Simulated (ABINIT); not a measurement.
Two runs on BP (F-43m).

Symmetry: F-43m, No. 216, cubic system. The conventional cell has a = 4.538 Å, b = 4.538 Å, c = 4.538 Å, α = 90.00°, β = 90.00°, γ = 90.00°. B has 4 P at 1.97 Å nearest. P has 4 B at 1.97 Å nearest. Farther neighbours are not listed.

```xyz
2
Lattice="0.0000 2.2690 2.2690 2.2690 0.0000 2.2690 2.2690 2.2690 0.0000" Properties=species:S:1:pos:R:3 pbc="T T T"
B     0.0000    0.0000    0.0000
P     1.1345    1.1345    1.1345
```

The cell and positions come from the Crystallography Open Database and are kept as given unless a step says otherwise.

The first (ABINIT, G0W0 on LDA, norm-conserving files, 6×6×6 mesh, 116 bands, screening to 244.9 eV, Godby-Needs plasmon pole) moved the gap on the mesh from 1.32 eV to 2.18 eV.

Question: What gap does the second give (ABINIT, evGW on LDA, norm-conserving files, 6×6×6 mesh, 116 bands, screening to 244.9 eV, Godby-Needs plasmon pole, carried to self-consistency)?

2.44 eV, that is +0.26 eV from the first. Updating W too weakens the screening and widens the gap further.

A denser mesh or path gives a starting gap of 1.21 eV: the GW mesh misses a band edge, so its gaps are not the fundamental one.

In the updated screening the q = 0 part is built from Kohn-Sham bands under a rigid shift, the other q from the quasiparticle levels.

Measured cost of this study's runs, whether or not they are used above (ABINIT, LDA, BP, 2 atoms, cutoff 34 Ha), all on 4 MPI ranks of Arm Neoverse V1, shared host:

| run | k-mesh | bands | screening cutoff | frequencies | runs | wall time |
| --- | --- | --- | --- | --- | --- | --- |
| SCF | 8×8×8 | – | – | – | 1 | 3.9 s |
| states at fixed density | 6×6×6 | 124 | – | – | 1 | 14 s |
| screening | 6×6×6 | 116 | 9 Ha | plasmon pole | 1 | 52 s |
| G0W0 self-energy | 6×6×6 | 116 | 9 Ha | plasmon pole | 1 | 21 s |
| screening, one cycle | 6×6×6 | 116 | 9 Ha | plasmon pole | 6 | 3.8 to 53 s each |
| evGW self-energy, one cycle | 6×6×6 | 116 | 9 Ha | plasmon pole | 3 | 8.2 min each |

Each time is that of one step. Some steps read the files of earlier runs, which need not all be listed here.

[Paths, hosts, dates, memory and timing lines, banners, echoed tables and standing remarks are left out of the program output.]

[Logs are printed without paths, hosts, clocks, repeated set-up lines and the standing remarks that a program may print on its own settings, such as how far it seeks lower states.]

[Runs of the session that timed out or met a known fault of the program may be left out.]

[Hosts, paths, dates, database ids (printed as entryN), source tags and the programs' standing remarks are cut or masked in the printed files.]

[G0W0 gaps are taken among the corrected bands and points alone; a level outside them can change the order at an edge.]

[Where the unnamed code stands beside ABINIT at settings called matched, ABINIT's density can come from a denser mesh and the files from another edition; pairs whose starting gaps differed by over 0.03 eV were left out, so agreement reads better than it is.]
